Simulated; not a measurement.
# Phonons of Bi2Se3 (Paraguanajuatite, R-3m) against volume, part 2 of 3

Wanted: Grüneisen parameters and pressure coefficients of the modes of Bi2Se3 (Paraguanajuatite, R-3m).

DFT PBEsol+D3(BJ), scalar-relativistic, plane waves, PAW; PAW set soft_1.

So far: Set-up; Bringing the structure to rest.

### Step 2. Bringing the structure to rest (continued)

Valence density in the ac plane of the conventional cell at fractional y = 0.000, with atoms of Se and Bi within 0.2 Å of it. It is the smooth field of the valence electrons, not physical close to the nuclei.

Ten steps, logarithmic in the rise over the least value, from '_' (0 e/Å³) to '@' (18 e/Å³), each cell a mean:
```
%%**--::..________....::==##
________......::....________
________....::::....________
__________........__________
@@##==::..__________..--++@@
%%**--::............::::==##
________............________
________............________
--::....................::--
####++--....______..::==**##
==--::................::--==
__________........__________
__________..........________
++==--::..............::==++
####++--..________..::==**##
::..........................
__________..........________
________..............______
@@##==::....____....::--++%%
%%**--::..__________..::==##
__________..........________
________....::::....________
..______..............______
@@##==::..________..::--++@@
```
Columns run along a (4.1 Å), rows up along c (27.7 Å), edges of the conventional cell, whose origin can differ from the input's. Atoms in or near the plane, at fractional coordinates: Se at (0.00, 0.00), Se at (0.00, 0.21), Se at (0.00, 0.79), Bi at (0.00, 0.40), Bi at (0.00, 0.60).

ELF in the ac plane of the conventional cell at fractional y = 0.000, with atoms of Se and Bi within 0.2 Å of it. It is the smooth field of the valence electrons, not physical close to the nuclei.

Ten even steps from '0' (0.03) to '9' (0.74), each cell a mean:
```
78986311247997
22222344432222
00124677753100
43223566642233
68996200147997
67986422357887
22222344332222
00124677653100
33334566643333
22454211234532
33345677754333
00013455542100
00124566643100
33444566654443
23453211134542
33234677753333
00023566543100
33323344432233
57997422358986
89985210136998
22123678752112
00024566653100
33222344332233
67996311258996
```
Columns run along a (4.1 Å), rows up along c (27.7 Å), edges of the conventional cell, whose origin can differ from the input's. Atoms in or near the plane, at fractional coordinates: Se at (0.00, 0.00), Se at (0.00, 0.21), Se at (0.00, 0.79), Bi at (0.00, 0.40), Bi at (0.00, 0.60).

In this step the volume went from 28.38 to 26.61 Å³/atom.

### Step 3. Bringing the structure to rest

The relaxation is repeated from its end, on the mesh and smearing that suit the cell and gap now reached.

The input, input.yaml:

```yaml
crystal:
  lattice:
    - [2.0403669979, 1.1780064355, 9.2262599876]
    - [-2.0403669979, 1.1780064355, 9.2262599876]
    - [0.0, -2.356012871, 9.2262599876]
  atoms:
    - { symbol: Se, position: [1.0, 0.0, 0.0] }
    - { symbol: Se, position: [0.2078399279, 0.2078399279, 0.2078399279] }
    - { symbol: Se, position: [0.7921600721, 0.7921600721, 0.7921600721] }
    - { symbol: Bi, position: [0.4018449118, 0.4018449118, 0.4018449118] }
    - { symbol: Bi, position: [0.5981550882, 0.5981550882, 0.5981550882] }
kpoints:
  mp_grid: { grid: [12, 12, 12] }
hamiltonian:
  xc: pbesol
  dispersion: d3bj
  pseudopotentials: { kind: paw, paw: { folder: soft_1 }, xc_functional: pbe }
scf:
  occupations: { method: gaussian, width: 0.1 }
output:
  forces: true
  stress: true
  eigenvalues: true
  write_density: true
  write_potential: true
  elf: true
  volumetric_format: npy
relax:
  adjacent_minimum: "off"
  f_tol: 0.005
  max_steps: 80
  cell: { stress_tol: 0.05 }
```

Run with:

```
$ dft run input.yaml --threads 4 --pin off --max-ram 16384MiB --backend cpu --events-out ev --progress --plain --runs-dir out
```

Numbers of over 12 decimals in the logs are rounded to 6 here.

What it wrote:

```text
[...]
Crystal: 5 atoms, lattice volume = 133.056 Å³
Basis set: ecut = 420 eV, 2587 PW (Γ), FFT grids on a1−a2, a2, −a2+a3, exchange–correlation on 60×128×60 points (8 copies of the dense FFT grid, shifted against one another)
Bands: 47, of which v1, the nominal top of the filled ones, is band 39 counted from 1 (38 counted from 0)
Symmetry: 12 space group operations
[...]
- [2.040367, 1.178006, 9.2262599876]
    - [-2.040367, 1.178006, 9.2262599876]
    - [0.0, -2.356013, 9.2262599876]
  atoms:
    - { symbol: Se, position: [1.000000, 0.0, 5.551115123125783e-17] }
    - { symbol: Se, position: [0.2078399279, 0.2078399279, 0.2078399279] }
    - { symbol: Se, position: [0.7921600721, 0.7921600721, 0.7921600721] }
    - { symbol: Bi, position: [0.401845, 0.401845, 0.401845] }
    - { symbol: Bi, position: [0.5981550882, 0.5981550882, 0.5981550882] }
[key lines of the parts left out:]
SCF converged after 8 iterations
Free energy (F): -40765.428812 eV
Fermi energy:    9.905512 eV
P = ⅓ Tr σ = 0.0077 GPa (0.077 kbar)
```

Run time: 36 s. Hardware: 4 threads of Arm Neoverse V2, shared host; peak memory 1.1 GiB.

Little changed from the start: no atom moved by 0.005 Å and no cell edge by 0.1 %.

This step gave:

```yaml
pressure: 0.007678 GPa
gap_on_the_k_mesh: 0.02880 eV
```

In this step the volume went from 26.61 to 26.61 Å³/atom.

### Step 4. Tight relaxation

Phonons need small forces and stress, so the relaxation is finished with tight tolerances on 12×12×12 k points.

input.yaml, as its differences from that of step 3:

```diff
@@ -29,4 +29,4 @@
   adjacent_minimum: "off"
-  f_tol: 0.005
-  max_steps: 80
-  cell: { stress_tol: 0.05 }
+  f_tol: 0.001
+  max_steps: 60
+  cell: { stress_tol: 0.01 }
```

What it wrote:

```text
[...]
Crystal: 5 atoms, lattice volume = 133.056 Å³
Basis set: ecut = 420 eV, 2587 PW (Γ), FFT grids on a1−a2, a2, −a2+a3, exchange–correlation on 60×128×60 points (8 copies of the dense FFT grid, shifted against one another)
Bands: 47, of which v1, the nominal top of the filled ones, is band 39 counted from 1 (38 counted from 0)
Symmetry: 12 space group operations
[...]
cell:  # Å, volume = 133.0722 Å³
    - [2.040438, 1.178047, 9.226773]
    - [-2.040438, 1.178047, 9.226773]
    - [0, -2.356095, 9.226773]
  atoms:
    - { symbol: Se, position: [1.0, -5.551115123125783e-17, 0.0] }
    - { symbol: Se, position: [0.207848, 0.207848, 0.207848] }
    - { symbol: Se, position: [0.792152, 0.792152, 0.792152] }
    - { symbol: Bi, position: [0.401833, 0.401833, 0.401833] }
    - { symbol: Bi, position: [0.598167, 0.598167, 0.598167] }
[key lines of the parts left out:]
SCF converged after 5 iterations
Free energy (F): -40765.428813 eV
Fermi energy:    9.903182 eV
P = ⅓ Tr σ = 0.0002 GPa (0.002 kbar)
```

Wall time 62 s (4 threads); peak memory 1.1 GiB.

Little changed from the start: no atom moved by 0.005 Å and no cell edge by 0.1 %.

This step gave:

- pressure: 1.93e-4 GPa
- gap on the k-mesh: 0.02873 eV

Electrostatic potential energy in the ac plane of the conventional cell at fractional y = 0.000, with atoms of Se and Bi within 0.2 Å of it. With pseudopotentials it is smooth inside the atoms' cores, unlike the true potential.

Values in eV, 24 rows by 14 columns, each cell a mean:
```
  3   0  -1   6  10  11  11  11  11  11   9   2  -1   2
 12  12  12  11   9   7   5   4   6   8  10  11  12  12
 14  14  13  12  11   9   8   8   9  10  12  13  13  14
 12  13  13  13  13  12  12  11  12  13  13  13  13  13
  4   1  -3   4  11  13  14  14  13  12   9   0  -2   3
  2   0  -1   5   9  10   9   9   9  10   8   2  -1   2
 13  12  12  11   9   7   5   4   6   8  10  12  12  13
 13  13  13  13  12  11   9   9  10  11  12  13  13  13
 -2   0   5   9  11  11  11  11  11  11  10   7   3  -2
-34 -33 -29 -11   5  10  12  12  11   8  -1 -20 -33 -34
 -9  -7   0   7  10  11  10  10  10  10   9   4  -3  -8
 13  13  14  13  13  12  11  11  12  13  13  14  14  13
 13  13  13  13  13  12  11  11  11  12  13  13  13  13
-16 -13  -6   4   9  10  11  11  11  10   7  -1 -10 -15
-33 -32 -27  -9   5  10  12  12  11   8   0 -18 -30 -33
  4   5   8  10  11  11  11  10  11  11  11  10   7   4
 13  13  13  13  12  10   9   9  10  11  12  13  13  13
 12  12  12  11   9   7   5   4   5   8  10  11  12  12
  3   0  -3   4   9  11  10  10  10  10   8   0  -3   2
  3   1   0   6  12  13  14  14  14  13  10   3  -1   3
 13  14  14  13  13  12  11  11  11  12  13  13  14  13
 14  13  13  12  11   9   8   7   8  10  11  12  13  13
 11  12  11  11   9   7   5   4   6   8  10  11  12  12
  4   1  -3   4  10  12  12  12  12  11   8   0  -3   3
```
Columns run along a (4.1 Å; values clipped at the 3rd and 97th percentile), rows up along c (27.7 Å), edges of the conventional cell, whose origin can differ from the input's. Atoms in or near the plane, at fractional coordinates: Se at (0.00, 0.00), Se at (0.00, 0.21), Se at (0.00, 0.79), Bi at (0.00, 0.40), Bi at (0.00, 0.60).

ELF in the ac plane of the conventional cell at fractional y = 0.000, with atoms of Se and Bi within 0.2 Å of it. It is the smooth field of the valence electrons, not physical close to the nuclei.

Ten even steps from '_' (0.03) to '@' (0.74), each cell a mean:
```
##%%@@%%**--....::==##@@@@##
::::::::::--======--::::::::
____..::==**######++--..____
==--::::--++******==::::----
**%%@@@@**::____..==##@@@@##
**##@@%%**==::::--++##%%%%##
::::::::::--====----::::::::
____..::==**####**++--..____
--------==++******==--------
::::==++==::....::--==++--::
------==++**######++==------
______..--==++++++==::..____
____..::==++******==--..____
----======++******++======--
::--==++--::......--==++==::
----::--==**######++--------
______::--++****++==--..____
------::----======--::::----
++##@@@@##==::::--++%%@@%%**
%%@@@@%%++::..__..--**@@@@%%
::::..::--**##%%##++::....::
______::==++******++--..____
----::::::--====----::::----
**##@@@@**--....::++%%@@@@**
```
Columns run along a (4.1 Å), rows up along c (27.7 Å), edges of the conventional cell, whose origin can differ from the input's. Atoms in or near the plane, at fractional coordinates: Se at (0.00, 0.00), Se at (0.00, 0.21), Se at (0.00, 0.79), Bi at (0.00, 0.40), Bi at (0.00, 0.60).

Valence density in the ac plane of the conventional cell at fractional y = 0.000, with atoms of Se and Bi within 0.2 Å of it. It is the smooth field of the valence electrons, not physical close to the nuclei.

Ten steps, logarithmic in the rise over the least value, from '_' (0 e/Å³) to '@' (18 e/Å³), each cell a mean:
```
%%**--::..________....::==##
________......::....________
________....::::....________
__________........__________
@@##==::..__________..--++@@
%%**--::............::::==##
________............________
________............________
--::....................::--
####++--....______..::==**##
==--::................::--==
__________........__________
__________..........________
++==--::..............::==++
####++--..________..::==**##
::..........................
__________..........________
________..............______
@@##==::....____....::--++%%
%%**--::..__________..::==##
__________..........________
________....::::....________
..______..............______
@@##==::..________..::--++@@
```
Columns run along a (4.1 Å), rows up along c (27.7 Å), edges of the conventional cell, whose origin can differ from the input's. Atoms in or near the plane, at fractional coordinates: Se at (0.00, 0.00), Se at (0.00, 0.21), Se at (0.00, 0.79), Bi at (0.00, 0.40), Bi at (0.00, 0.60).

The largest force component left is 0.17 meV/Å and the pressure is 0.000 GPa, within the tolerances set. The cell now holds 26.61 Å³/atom.

### Step 5. Modes at rest

The force constants come from the linear response of the density to a displacement.

The modes at rest are the reference of the series.

input.yaml, the sections that differ from step 4:

```yaml
crystal:
  lattice:
    - [2.0404377869, 1.1780473055, 9.2267734649]
    - [-2.0404377869, 1.1780473055, 9.2267734649]
    - [0.0, -2.356094611, 9.2267734649]
  atoms:
    - { symbol: Se, position: [1.0, 0.0, 0.0] }
    - { symbol: Se, position: [0.2078476502, 0.2078476502, 0.2078476502] }
    - { symbol: Se, position: [0.7921523498, 0.7921523498, 0.7921523498] }
    - { symbol: Bi, position: [0.4018333224, 0.4018333224, 0.4018333224] }
    - { symbol: Bi, position: [0.5981666776, 0.5981666776, 0.5981666776] }
output:
  eigenvalues: true
phonons:
  method: dfpt
# kpoints, hamiltonian, scf: as in step 4
# relax: removed
```

What it wrote:

```text
[...]
Crystal: 5 atoms, lattice volume = 133.072 Å³
Basis set: ecut = 420 eV, 2587 PW (Γ), exchange–correlation on 128×128×128 points (8 copies of the dense FFT grid, shifted against one another)
Bands: 47, of which v1, the nominal top of the filled ones, is band 39 counted from 1 (38 counted from 0)
Symmetry: 12 space group operations
k-points: 476 of 1728 (irreducible under 2 space group operations, time reversal used)
[...]
SCF iter   1: F=—  HF=-40766.179150 eV  |F-HF|=—  |Δ(HF+E_count)|=         —  Δρ=3.05e-2  dr2=5.70e0  ethr=3.10e-3  ⟨swp⟩=8.4  Hψ=91095  notcnv=0
[...]
SCF iter  13: F=-40765.428813 eV  HF=-40765.428813 eV  |F-HF|=0.00e0  |Δ(HF+E_count)|=  1.46e-11  Δρ=3.58e-8  dr2=1.36e-12  ethr=1.00e-12  ⟨swp⟩=11.3  Hψ=106621  notcnv=0
SCF 1 converged in 13 iterations: F = -40765.428813 eV  dr2 = 1.36e-12
[...]
DFPT response loops at Γ: preconditioner auto → Kerker (q_TF=auto, 2.496 Å⁻¹) (partly filled bands, converged f_vac=0.014); β = 1.00, the filter's whole step (`scf.mixing.beta` (0.50) is not read by the response loops under this deck's `scf.mixing.preconditioner`; to damp them name `kerker` or `kerker_dos`, under which they read `scf.mixing.beta`, and type it under 1.00, their step now; both keys bind the ground state too); Broyden in place of MSR1
SCF converged after 13 iterations
Free energy (F): -40765.428813 eV
[...]
Internal energy: -40765.428741 eV  (E = F + TS)
E sigma→0 (E₀):  -40765.428777 eV
Entropy (-TS):   -0.000072 eV (-0.014 meV/atom)
Fermi energy:    9.903182 eV
[...]
--- Band table (eV; the first three rows and the last of 476) ---
  k-point 0: bands = [... 35 lower, 7.7589, 8.5042, 8.5042, 9.8887, 9.9175, 10.9974, 10.9974, 11.9565, ... 4 higher]
  k-point 1: bands = [... 35 lower, 8.1339, 8.2726, 8.4691, 9.2869, 10.5295, 11.2971, 11.5053, 12.1883, ... 4 higher]
  k-point 2: bands = [... 35 lower, 8.2804, 8.2940, 8.6384, 9.1070, 11.2340, 11.4848, 11.8554, 11.9871, ... 4 higher]
  k-point 475: bands = [... 35 lower, 8.1681, 8.1681, 8.1913, 9.1787, 10.6230, 11.4738, 11.4738, 11.8203, ... 4 higher]
--- Phonons (Γ-DFPT): 6 representative perturbations + reference, on 476 of 1728 k-points (Σ response iterations 19) ---
  k mesh reduced under 2 symmetry operations, with k and −k counted as one. Each operation leaves every solved perturbation unchanged. A smaller set is not used because it would not reduce the number of displacements times k-points to solve
  ASR residual: 1.561e-4 → 0.000e0 eV/Å²; symmetrization residual: 3.486e-5 eV/Å²
  pairwise dispersion correction: d3bj (s6 = 1.0, s8 = 2.9491, a1 = 0.4466, a2_bohr = 6.1742), with the weights of each atom's references fixed at the reference crystal's, and the forces and stress that the weights' published response gives there kept as a pressure on the atom's counted neighbours (hamiltonian.dispersion)
  ASR residual per site (eV/Å²): 7.39e-5 8.18e-5 8.18e-5 1.56e-4 1.56e-4
  Γ frequencies (cm⁻¹): 0.00 0.00 0.00 46.57 46.57 79.76 93.93 93.93 137.19 137.19 146.39 147.75 147.75 169.18 182.66
  non-analytic LO–TO correction: not included (Born effective charges unavailable; polar crystals: no LO–TO splitting at Γ)
```

Run time: 18 min. Hardware: 4 threads; peak memory 8.1 GiB.

In the SCF lines HF is the Harris–Foulkes energy and dr2 the Hartree energy of the density residual, in eV; the loop may stop once dr2 is under the threshold and the program's other checks hold. Hψ counts applications of the Hamiltonian.

This step gave:

```
sum-rule residual before enforcement                    : 1.56e-4 eV/Å²
point group                                             : -3m
highest optical mode at the zone centre (no LO-TO term) : 182.7 cm⁻¹
lowest optical zone-centre mode                         : 46.57 cm⁻¹
```

Without the LO-TO term. Patterns of degenerate modes are one choice out of their space. The modes at Γ (shares of kinetic energy by element, %):

| mode | frequency (cm⁻¹) | symmetry | Se % | Bi % |
| --- | --- | --- | --- | --- |
| 1 | 0.0 | acoustic | 36 | 64 |
| 2 | 0.0 | acoustic | 36 | 64 |
| 3 | 0.0 | acoustic | 36 | 64 |
| 4 | 46.6 | Eg | 16 | 84 |
| 5 | 46.6 | Eg | 16 | 84 |
| 6 | 79.8 | A1g | 30 | 70 |
| 7 | 93.9 | Eu | 67 | 33 |
| 8 | 93.9 | Eu | 67 | 33 |
| 9 | 137.2 | Eu | 97 | 3 |
| 10 | 137.2 | Eu | 97 | 3 |
| 11 | 146.4 | A2u | 89 | 11 |
| 12 | 147.8 | Eg | 84 | 16 |
| 13 | 147.8 | Eg | 84 | 16 |
| 14 | 169.2 | A2u | 75 | 25 |
| 15 | 182.7 | A1g | 70 | 30 |

Displacements in mode 5 (46.6 cm⁻¹), the largest set to 1:
```
Se1  0.00  0.00  0.00
Se2 -0.70  0.02  0.00
Se3  0.70 -0.02  0.00
Bi4  1.00 -0.03  0.00
Bi5 -1.00  0.03  0.00
```

Displacements in mode 9 (137.2 cm⁻¹), the largest set to 1:
```
Se1  1.00  0.01  0.00
Se2 -0.79 -0.01  0.00
Se3 -0.79 -0.01  0.00
Bi4  0.11  0.00  0.00
Bi5  0.11  0.00  0.00
```

Before it was imposed, the acoustic sum rule was missed by 1.6e-4 eV/Å². Small misses are needed for a sound result but don't prove that mesh and cutoff are converged. The lowest optical mode is real, 46.6 cm⁻¹.

### Step 6. Relaxation of a member: 1.04 times the volume at rest

The cell is set to 1.04 times the volume at rest, and shape and atoms relax at that volume.

input.yaml, the sections that differ from step 5:

```yaml
crystal:
  lattice:
    - [2.0637980255, 1.1915343456, 9.3798420949]
    - [-2.0637980255, 1.1915343456, 9.3798420949]
    - [0.0, -2.3830686912, 9.3798420949]
  atoms:
    - { symbol: Se, position: [1.0, 0.0, 0.0] }
    - { symbol: Se, position: [0.2089848298, 0.2089848298, 0.2089848298] }
    - { symbol: Se, position: [0.7910151702, 0.7910151702, 0.7910151702] }
    - { symbol: Bi, position: [0.4014015178, 0.4014015178, 0.4014015178] }
    - { symbol: Bi, position: [0.5985984822, 0.5985984822, 0.5985984822] }
output:
  forces: true
  stress: true
  eigenvalues: true
relax:
  adjacent_minimum: "off"
  f_tol: 0.001
  max_steps: 60
  cell: { stress_tol: 0.01, fix: [volume] }
# kpoints, hamiltonian, scf: as in step 5
# phonons: removed
```

What it wrote:

```text
[...]
Crystal: 5 atoms, lattice volume = 138.395 Å³
Basis set: ecut = 420 eV, 2689 PW (Γ), FFT grids on a1−a3, a2−a3, a3, exchange–correlation on 60×60×144 points (8 copies of the dense FFT grid, shifted against one another)
Bands: 47, of which v1, the nominal top of the filled ones, is band 39 counted from 1 (38 counted from 0)
Symmetry: 12 space group operations
[...]
cell:  # Å, volume = 138.3950 Å³
    - [2.058940, 1.188730, 9.424156]
    - [-2.058940, 1.188730, 9.424156]
    - [0, -2.377459, 9.424156]
  atoms:
    - { symbol: Se, position: [1.0, -5.551115123125783e-17, 0.0] }
    - { symbol: Se, position: [0.210281, 0.210281, 0.210281] }
    - { symbol: Se, position: [0.789719, 0.789719, 0.789719] }
    - { symbol: Bi, position: [0.400861, 0.400861, 0.400861] }
    - { symbol: Bi, position: [0.599139, 0.599139, 0.599139] }
[key lines of the parts left out:]
SCF converged after 7 iterations
Free energy (F): -40765.399540 eV
Fermi energy:    9.224181 eV
P = ⅓ Tr σ = -1.6418 GPa (-16.418 kbar)
```

The job ended after 80 s (4 threads; peak memory 1.1 GiB; 5.3 min of CPU time).

Relaxation path:

```csv
step,energy less that of the first step (eV),largest force component (eV/Å),pressure (GPa),volume (Å³)
1,0.0000,0.1398,-2.16,138.40
2,-0.0024,0.0852,-1.51,138.40
3,-0.0041,0.0015,-1.68,138.40
4,-0.0042,0.0035,-1.66,138.40
5,-0.0043,0.0003,-1.64,138.40
6*,-0.0043,0.0003,-1.64,138.40
```

Relaxation steps marked * repeat the geometry before them on a plane-wave basis chosen anew for their cell, so energy and pressure can jump there.

Forces are held to the 12 operations that the run works with; a distortion that breaks them can't arise in this run.

```
conventional cell, symmetrised  before   after  change
                         a (Å)   4.128   4.118  -0.2 %
                         b (Å)   4.128   4.118  -0.2 %
                         c (Å)  28.140  28.272  +0.5 %
              volume (Å³/atom)   27.68   27.68  -0.0 %
```

The atoms that moved most (Å, as changes of fractional coordinates times the final cell):

| atom | dx | dy | dz | length |
| --- | --- | --- | --- | --- |
| Se3 | 0.000 | 0.000 | -0.037 | 0.037 |
| Se2 | 0.000 | 0.000 | 0.037 | 0.037 |
| Bi4 | 0.000 | 0.000 | -0.015 | 0.015 |
| Bi5 | 0.000 | 0.000 | 0.015 | 0.015 |

The relaxed structure:

```xyz
5
Lattice="2.0589 1.1887 9.4242 -2.0589 1.1887 9.4242 0.0000 -2.3775 9.4242" Properties=species:S:1:pos:R:3 pbc="T T T"
Se    2.0589    1.1887    9.4242
Se    0.0000    0.0000    5.9452
Se    0.0000    0.0000   22.3273
Bi    0.0000    0.0000   11.3333
Bi    0.0000    0.0000   16.9391
```

Numbers from this step:

| Quantity | Value |
| --- | --- |
| pressure | -1.642 GPa |
| volume per atom | 27.68 Å³ |
| gap on the k-mesh | 0.06265 eV |

The largest force component left is 0.30 meV/Å, at a pressure of -1.64 GPa.

[end of part 2 of 3]

[Logs are printed without paths, hosts, clocks, repeated set-up lines and the standing remarks that a program may print on its own settings, such as how far it seeks lower states.]

[Hosts, paths, dates, database ids (printed as entryN), source tags and the programs' standing remarks are cut or masked in the printed files.]
